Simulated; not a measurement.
# From PBE to G0W0: HfS2 (layers cut from the bulk crystal)

Aim: the quasiparticle gap of HfS2 (layers cut from the bulk crystal), starting from PBE.

Method: PBE, then G0W0 on it, plane waves, PAW.

## Step 1: Set-up

The cell holds 3 atoms: 2 S and 1 Hf. Cell: a = 3.640 Å, b = 3.640 Å, c = 32.900 Å, α = 90.0°, β = 90.0°, γ = 120.0°. It derives from HfS2. Vacuum lies along c.

The start is a generated structure, not a measured one. At the settings of the band run the largest force is still 0.07 eV/Å. Spin-orbit coupling is left out unless a step names it. The Coulomb interaction is cut off across the vacuum.

## Step 2: Relaxing the structure

A relaxation at this level of theory: leftover forces would pass straight into the levels.

This step: DFT, PBE-D3(BJ), plane waves, PAW; PAW set soft_1.

The input, input.yaml:

```yaml
crystal:
  lattice:
    - [3.63966418, 0.0, 0.0]
    - [-1.81983209, 3.1520416411, 0.0]
    - [0.0, 0.0, 32.9]
  atoms:
    - { symbol: S, position: [0.33333333, 0.66666666, 0.4565530977] }
    - { symbol: Hf, position: [0.0, 0.0, 0.5] }
    - { symbol: S, position: [0.66666667, 0.33333334, 0.5434469023] }
  periodic: [true, true, false]
kpoints:
  mp_grid: { grid: [6, 6, 1] }
hamiltonian:
  xc: pbe
  dispersion: d3bj
  pseudopotentials: { kind: paw, paw: { folder: soft_1 } }
scf:
  occupations: { method: fermi_dirac, width: 0.02 }
relax:
  f_tol: 0.01
  max_steps: 100
  cell: {}
```

Run with:

```sh
$ dft run input.yaml --threads 4 --pin off --max-ram 17510MiB --backend cpu --events-out ev --progress --plain --runs-dir out
```

Numbers of over 12 decimals in the logs are rounded to 6 here.

Log:

```text
Engine: dft, aarch64-unknown-linux-gnu
Pseudopotentials: kind: paw
Pseudopotential: S, paw, valence charge 6, recommended cutoff 420 eV (normal), soft_1/S.paw
Pseudopotential: Hf, paw, valence charge 26, recommended cutoff 420 eV (normal), soft_1/Hf.paw
Functional definition: PBE
  parameter kappa = 0.804
  parameter beta = 0.066725
  exchange = pbe_x(kappa = kappa, mu = beta*pi^2/3)
  correlation = pbe_c(beta = beta)
Crystal: 3 atoms, lattice volume = 377.441 Å³
Basis set: ecut = 420 eV, 7261 PW (Γ), exchange–correlation on 50×50×450 points (8 copies of the dense FFT grid, shifted against one another)
Bands: 23, of which v1, the nominal top of the filled ones, is band 19 counted from 1 (18 counted from 0)
Symmetry: 12 space group operations
Space group: P-3m1 (ITA 164), of the structure as read, at distance tolerance 7.2e-5 Å
k-points: 7 of 36
Non-local potential: S, projectors of the file, l = 0: 2, l = 1: 2, l = 2: 1
Non-local potential: Hf, projectors of the file, l = 0: 3, l = 1: 2, l = 2: 2, l = 3: 3
PAW form: soft (Blöchl's): semilocal exchange-correlation on the pseudo side does not see the compensation charge
PAW one-centre angular grid: S, 110 points (default); XC on 64 Gauss nodes
PAW one-centre angular grid: Hf, 590 points (default); XC on 64 Gauss nodes
Initial density: superposition of atomic densities (neutral atoms: chi_scale 0, normalization atom)
Initial wavefunctions: pseudopotential atomic-orbital guess
Functional: x = pbe(κ = 0.804, μ = 0.219515), c = pbe(β = 0.066725)
SCF iter   1: F=—  HF=-17532.628467 eV  |F-HF|=—  |Δ(HF+E_count)|=         —  Δρ=2.26e-2  dr2=3.10e0  ethr=3.10e-3  ⟨swp⟩=16.4  Hψ=1345  notcnv=0
preconditioner: auto → Resta (q_TF=auto, 1.861 Å⁻¹)  ε∞=1.8  [insulator: Δε(μ)=2.297 eV  Ē_g=11.548 eV  σ=0.020 eV  W_gap=1.00  n_scr=18 (ndim 8)  ℏωp=10.5 eV  f_vac=0.795  D(μ)=0.00/eV (n_scr^D=0)  ε∞_Penn≈1.8  vacuum switching on, ρ_ref=9.7e-3 e/Å³]
SCF iter   2: F=—  HF=-17531.779712 eV  |F-HF|=—  |Δ(HF+E_count)|=   8.49e-1  Δρ=9.02e-3  dr2=3.88e-1  ethr=3.10e-3  ⟨swp⟩=4.1  Hψ=448  notcnv=0
SCF iter   3: F=—  HF=-17531.717818 eV  |F-HF|=—  |Δ(HF+E_count)|=   6.19e-2  Δρ=4.67e-3  dr2=8.72e-2  ethr=1.02e-3  ⟨swp⟩=4.1  Hψ=447  notcnv=0
SCF iter   4: F=—  HF=-17531.709554 eV  |F-HF|=—  |Δ(HF+E_count)|=   8.26e-3  Δρ=2.03e-3  dr2=8.96e-3  ethr=2.29e-4  ⟨swp⟩=4.3  Hψ=405  notcnv=0
SCF iter   5: F=—  HF=-17531.711403 eV  |F-HF|=—  |Δ(HF+E_count)|=   1.85e-3  Δρ=3.03e-4  dr2=2.56e-4  ethr=2.36e-5  ⟨swp⟩=3.0  Hψ=309  notcnv=0
SCF iter   6: F=—  HF=-17531.711514 eV  |F-HF|=—  |Δ(HF+E_count)|=   1.11e-4  Δρ=8.64e-5  dr2=1.69e-5  ethr=6.74e-7  ⟨swp⟩=3.3  Hψ=402  notcnv=0
SCF iter   7: F=—  HF=-17531.711489 eV  |F-HF|=—  |Δ(HF+E_count)|=   2.49e-5  Δρ=2.54e-5  dr2=1.13e-6  ethr=4.45e-8  ⟨swp⟩=2.7  Hψ=338  notcnv=0
SCF iter   8: F=-17531.711490 eV  HF=-17531.711490 eV  |F-HF|=3.81e-8  |Δ(HF+E_count)|=   7.72e-7  Δρ=4.41e-6  dr2=8.46e-8  ethr=2.63e-10  ⟨swp⟩=8.4  Hψ=989  notcnv=0
SCF 1 converged in 8 iterations: F = -17531.711490 eV  dr2 = 8.46e-8
  greatest PAW one-centre occupation: 0.999 electrons in one spin orbital (limit 2), on the Hf atom at site 1 (counted from 0), in its partial waves of l = 0
relax step   1: F+E_penalty+E_count = -17531.71148979 eV  Δ(F+E_penalty+E_count) = +0.000e0 eV  max|allowed force component| = 1.887e-1 eV/Å  Δτ_max = 0.0000 Å  P = -0.026 N/m  Ω = 377.441 Å³  fix = [c, alpha, beta]  reactions: c -0.000 N/m  (8 SCF iters, dr2 threshold 1.00e-7 eV, accepted)
[...]
relax step   2: F+E_penalty+E_count = -17531.71044896 eV  Δ(F+E_penalty+E_count) = +1.041e-3 eV  max|allowed force component| = 2.592e-1 eV/Å  Δτ_max = 0.0479 Å  P = -0.412 N/m  Ω = 372.577 Å³  energy of the carried Pulay correction = +1.833e-4 eV  fix = [c, alpha, beta]  (7 SCF iters, dr2 threshold 3.00e-7 eV, rejected (line search))
[...]
relax step   3: F+E_penalty+E_count = -17531.71613068 eV  Δ(F+E_penalty+E_count) = -4.641e-3 eV  max|allowed force component| = 7.068e-3 eV/Å  Δτ_max = 0.0229 Å  P = -0.096 N/m  Ω = 374.427 Å³  energy of the carried Pulay correction = +1.133e-4 eV  fix = [c, alpha, beta]  reactions: c -0.000 N/m  (10 SCF iters, accepted)
[...]
relax step   4: F+E_penalty+E_count = -17531.71619068 eV  Δ(F+E_penalty+E_count) = -5.999e-5 eV  max|allowed force component| = 4.592e-3 eV/Å  Δτ_max = 0.0007 Å  P = -0.034 N/m  Ω = 374.004 Å³  energy of the carried Pulay correction = +1.293e-4 eV  fix = [c, alpha, beta]  reactions: c -0.000 N/m  (5 SCF iters, dr2 threshold 1.38e-8 eV, accepted)
[...]
relax step   5: F+E_penalty+E_count = -17531.71606760 eV  Δ(F+E_penalty+E_count) = +1.231e-4 eV  max|allowed force component| = 4.465e-3 eV/Å  Δτ_max = 0.0000 Å  P = -0.036 N/m  Ω = 374.004 Å³  fix = [c, alpha, beta]  reactions: c -0.000 N/m  stress off target by 3.58e-2 N/m on what of the cell is left free  SCF on the basis re-selected at this cell (its energy is not comparable with the rows above)  (8 SCF iters)
basis re-selected at this cell: Δ(F+E_penalty+E_count) = +1.231e-4 eV, ΔP = -0.001 N/m vs the last step (what re-selecting the basis moved, of the pressure what is left beyond the Pulay correction that the steps carried, after the strain that the cell walked since its last selection, with what the two solves' SCF thresholds leave and, on support functions, any second-order correction that the steps lacked; it is no m [...]
SCF converged after 8 iterations
Free energy (F): -17531.716068 eV
Harris-Foulkes:  -17531.716068 eV  (|F-HF|=8.37e-11)
Internal energy: -17531.716068 eV  (E = F + TS)
E sigma→0 (E₀):  -17531.716068 eV
Fermi energy:    -5.736759 eV
--- Per-component energies (eV) ---
  E_band       = -790.111405
  E_kinetic    = 615.928202
  E_local      = -89553.238926  (includes V_loc(G=0)·N_el)
  E_nonlocal   = 130.045143
  E_hartree    = 44257.663828
  E_xc         = -443.776957
  E_vxc        = -419.365376  (∫ρ·V_xc dr)
  E_paw        = -8914.796521  (= ΣΔE_a)
  E_vpaw       = -78.808151  (= ΣTr[D̂ρ^β])
  E_aug_tail   = 0.000082  (compensation charges beyond the density's cutoff)
  E_ewald      = 36377.142534
  E_disp       = -0.683453  (pairwise vdW)
  E_smearing   = -0.000000  (= −TS)
  E_closure    = 0.000000  (closes the sum)
  Σ components = -17531.716068   (vs F -17531.716068, Δ=0.00e0)
--- Forces (eV/Å), atoms counted from 1 ---
  atom   1  S      0.00000000    -0.00000000     0.00446492
  atom   2  Hf     0.00000000     0.00000000     0.00000000
  atom   3  S      0.00000000     0.00000000    -0.00446492
  max |Σ_I F_I| component: 9.25e-18 eV/Å
--- 2D stress c σ (N/m, compression-positive) ---
       -0.035827       0.000000      -0.000000
        0.000000      -0.035827      -0.000000
       -0.000000      -0.000000      -0.000000
  P = ½ c Tr σ = -0.0358 N/m
--- Relaxed structure (4 steps of the walk, 3 accepted, 1 SCFs on fresh bases) ---
  F+E_penalty+E_count = -17531.71606760 eV   max|allowed force component| = 4.465e-3 eV/Å   (the final SCF, on the basis selected at the relaxed cell)
  cell:  # Å, volume = 374.0038 Å³
    - [3.623054, 0.0, 0]
    - [-1.811527, 3.137656, 0]
    - [0, 0, 32.9]
  atoms:
    - { symbol: S, position: [0.333333, 0.666667, 0.455836] }
    - { symbol: Hf, position: [0, 0, 0.500000] }
    - { symbol: S, position: [0.666667, 0.333333, 0.544164] }
```

Run time: 5.1 s. Hardware: 4 threads of Arm Neoverse V2, shared host; peak memory 0.61 GiB; 18 s of CPU time.

Relaxation path:

| step | energy less that of the first step (eV) | largest force component (eV/Å) | volume (Å³) |
| --- | --- | --- | --- |
| 1 | 0.0000 | 0.1887 | 377.44 |
| 2 | 0.0010 | 0.2592 | 372.58 |
| 3 | -0.0046 | 0.0071 | 374.43 |
| 4 | -0.0047 | 0.0046 | 374.00 |
| 5* | -0.0046 | 0.0045 | 374.00 |

Relaxation steps marked * repeat the geometry before them on a plane-wave basis chosen anew for their cell, so energy and pressure can jump there. Relaxation step 2 was tried and not accepted.

Forces are held to the 12 operations that the run works with; a distortion that breaks them can't arise in this run.

| cell as run | before | after | change |
| --- | --- | --- | --- |
| a (Å) | 3.640 | 3.623 | -0.5 % |
| b (Å) | 3.640 | 3.623 | -0.5 % |

The atoms that moved most (Å, along periodic axes as changes of fractional coordinates times the final cell, across vacuum about the mean position):

| atom | dx | dy | dz | length |
| --- | --- | --- | --- | --- |
| S1 | 0.000 | 0.000 | -0.024 | 0.024 |
| S3 | 0.000 | 0.000 | 0.024 | 0.024 |

Final coordinates:

```xyz
3
Lattice="3.6231 0.0000 0.0000 -1.8115 3.1377 0.0000 0.0000 0.0000 32.9000" Properties=species:S:1:pos:R:3
S     0.0000    2.0918   14.9970
Hf    0.0000    0.0000   16.4500
S     1.8115    1.0459   17.9030
```

## Step 3: The PBE band structure

The cheap functional maps the bands first; the places of the edges decide which points the dearer methods must see.

This step: DFT, PBE, plane waves, PAW; PAW set soft_1.

The cell differs from the one that the last finished run ended in (c 32.900 → 29.000 Å).

The input, input.yaml:

```yaml
crystal:
  lattice:
    - [3.6230536076, 0.0, 0.0]
    - [-1.8115268038, 3.1376564635, 0.0]
    - [0.0, 0.0, 29.0]
  atoms:
    - { symbol: S, position: [0.3333333333, 0.6666666667, 0.4498966028] }
    - { symbol: Hf, position: [0.0, 0.0, 0.5] }
    - { symbol: S, position: [0.6666666667, 0.3333333333, 0.5501033972] }
  periodic: [true, true, false]
kpoints:
  mp_grid: { grid: [6, 6, 1] }
  band_path:
    path:
      - [0, 0, 0]
      - [0.5, 0, 0]
      - [0.3333333333333, 0.3333333333333, 0]
      - [0, 0, 0]
    npoints: 10
hamiltonian:
  xc: pbe
  pseudopotentials: { kind: paw, paw: { folder: soft_1 } }
scf:
  occupations: { method: fermi_dirac, width: 0.02 }
  n_extra_bands: 5
output:
  eigenvalues: true
  forces: true
  stress: true
  write_density: true
  write_potential: true
  elf: true
  volumetric_format: npy
```

Log:

```text
[...]
Crystal: 3 atoms, lattice volume = 329.669 Å³
Basis set: ecut = 420 eV, 6337 PW (Γ), exchange–correlation on 50×50×400 points (8 copies of the dense FFT grid, shifted against one another)
Bands: 24, of which v1, the nominal top of the filled ones, is band 19 counted from 1 (18 counted from 0)
Symmetry: 12 space group operations
[...]
k-points: 7 of 36
[...]
SCF iter   1: F=—  HF=-17531.937577 eV  |F-HF|=—  |Δ(HF+E_count)|=         —  Δρ=2.41e-2  dr2=3.10e0  ethr=3.10e-3  ⟨swp⟩=16.1  Hψ=1411  notcnv=0
[...]
SCF iter  10: F=-17531.032623 eV  HF=-17531.032623 eV  |F-HF|=1.27e-9  |Δ(HF+E_count)|=   8.74e-8  Δρ=5.25e-7  dr2=1.12e-9  ethr=2.63e-10  ⟨swp⟩=11.7  Hψ=1656  notcnv=0
SCF 1 converged in 10 iterations: F = -17531.032623 eV  dr2 = 1.12e-9
[...]
NSCF: frozen V_eff on 31 k-points
WARN: The input density's exchange-correlation potential varies sharply where the density is thin. Do not read a vacuum level from v_tot or v_xc, or from such a field of the output density. On a cell that repeats whose density bears no net charge and no dipole along the vacuum's axis use v_es (v_loc + v_h of the components); under efield.dipole_correction with no amplitude use v_es + v_field, which holds any external [...]
SCF converged after 10 iterations
Free energy (F): -17531.032623 eV
[...]
Internal energy: -17531.032623 eV  (E = F + TS)
E sigma→0 (E₀):  -17531.032623 eV
Fermi energy:    -5.736758 eV
[...]
--- Forces (eV/Å), atoms counted from 1 ---
  atom   1  S     -0.00000000    -0.00000000    -0.06809637
  atom   2  Hf    -0.00000000    -0.00000000     0.00000000
  atom   3  S     -0.00000000     0.00000000     0.06809637
  max |Σ_I F_I| component: 1.85e-17 eV/Å
--- 2D stress c σ (N/m, compression-positive) ---
        1.031413       0.000000       0.000000
        0.000000       1.031413       0.000000
        0.000000       0.000000       0.000000
  P = ½ c Tr σ = 1.0314 N/m
--- Band table (eV; the first three rows and the last of 7) ---
  k-point 0: bands = [... 15 lower, -8.9669, -7.2543, -6.3431, -6.3431, -4.2921, -4.2921, -3.5772, -1.0358, ... 1 higher]
  k-point 1: bands = [... 15 lower, -8.8209, -7.8629, -6.9300, -6.8542, -4.4299, -3.5168, -3.0534, -1.4632, ... 1 higher]
  k-point 2: bands = [... 15 lower, -8.8874, -8.7050, -7.3870, -7.2489, -4.9391, -2.6043, -2.3754, -0.6305, ... 1 higher]
  k-point 6: bands = [... 15 lower, -9.7974, -8.2327, -8.2327, -8.1520, -3.5385, -2.7310, -2.7310, -0.4134, ... 1 higher]
```

The job ended after 2.6 s (4 threads; peak memory 0.58 GiB).

Numbers from this step:

```yaml
filled_bands: 19
gap: 1.221 eV
valence_top_at: Γ
conduction_bottom_at: M
least_direct_gap: 2.051 eV
cell_height: 29.00 Å
thickness_between_outer_atoms: 2.906 Å
ionisation_potential_top_face: 6.343 eV
electron_affinity_top_face: 5.122 eV
```

The gap is indirect, with the least direct gap 0.83 eV higher.

Electronic bands along the path, in eV, zero at the top of the highest nominally filled band:

| point | band 16 | band 17 | band 18 | band 19 | band 20 | band 21 | band 22 | band 23 |
| --- | --- | --- | --- | --- | --- | --- | --- | --- |
| Γ | -2.62 | -0.91 | 0.00 | 0.00 | 2.05 | 2.05 | 2.77 | 5.31 |
| halfway | -2.42 | -2.38 | -0.90 | -0.56 | 1.64 | 3.34 | 3.66 | 5.04 |
| M | -2.43 | -2.33 | -1.31 | -1.05 | 1.22 | 4.14 | 4.22 | 6.24 |
| halfway | -2.42 | -2.25 | -1.92 | -1.39 | 2.07 | 3.89 | 3.95 | 5.62 |
| K | -3.45 | -1.89 | -1.89 | -1.81 | 2.80 | 3.61 | 3.61 | 5.93 |
| halfway | -2.74 | -2.13 | -1.58 | -0.60 | 2.39 | 2.63 | 4.12 | 5.02 |
| Γ | -2.62 | -0.91 | 0.00 | 0.00 | 2.05 | 2.05 | 2.77 | 5.31 |

Valence density in the ca plane at fractional y = 0.000, with atoms of Hf within 0.2 Å of it. It is the smooth field of the valence electrons, not physical close to the nuclei.

Ten steps, logarithmic in the rise over the least value, from '0' (0 e/Å³) to '9' (44 e/Å³), each cell a mean:
```
00000000000000000000002698410000000000000000
00000000000000000000001344210000000000000000
00000000000000000000011111111000000000000000
00000000000000000000111000011100000000000000
00000000000000000001111000011100000000000000
00000000000000000000111000011100000000000000
00000000000000000000001122110000000000000000
00000000000000000000002576310000000000000000
00000000000000000000003799510000000000000000
```
Columns run along c (16.0 Å, from fractional 0.20 to 0.75 of the cell), rows up along a (3.6 Å). Atoms in or near the plane, at fractional coordinates: Hf at (0.50, 0.00).

Electrostatic potential energy in the ca plane at fractional y = 0.000, with atoms of Hf within 0.2 Å of it. With pseudopotentials it is smooth inside the atoms' cores, unlike the true potential.

Ten even steps from '0' (-34 eV) to '9' (0 eV), each cell a mean:
```
99999999999999999999861000047899999999999999
99999999999999999999874100268999999999999999
99999999999999999999887655678899999999999999
99999999999999999998888888887899999999999999
99999999999999999998778888887889999999999999
99999999999999999998888777788899999999999999
99999999999999999999886322578999999999999999
99999999999999999999873000158999999999999999
99999999999999999999861021037899999999999999
```
Columns run along c (16.0 Å, from fractional 0.20 to 0.75 of the cell; values clipped at the 3rd and 97th percentile), rows up along a (3.6 Å). Atoms in or near the plane, at fractional coordinates: Hf at (0.50, 0.00).

(Continued in part 2 of 2.)

[Paths, hosts, dates, memory and timing lines, banners, echoed tables and standing remarks are left out of the program output.]

[Logs are printed without paths, hosts, clocks, repeated set-up lines and the standing remarks that a program may print on its own settings, such as how far it seeks lower states.]

[Runs of the session that timed out or met a known fault of the program may be left out.]

[Cells called generated may have been cut or substituted from an entry of the Crystallography Open Database or the Materials Project.]

[Hosts, paths, dates, database ids (printed as entryN), source tags and the programs' standing remarks are cut or masked in the printed files.]
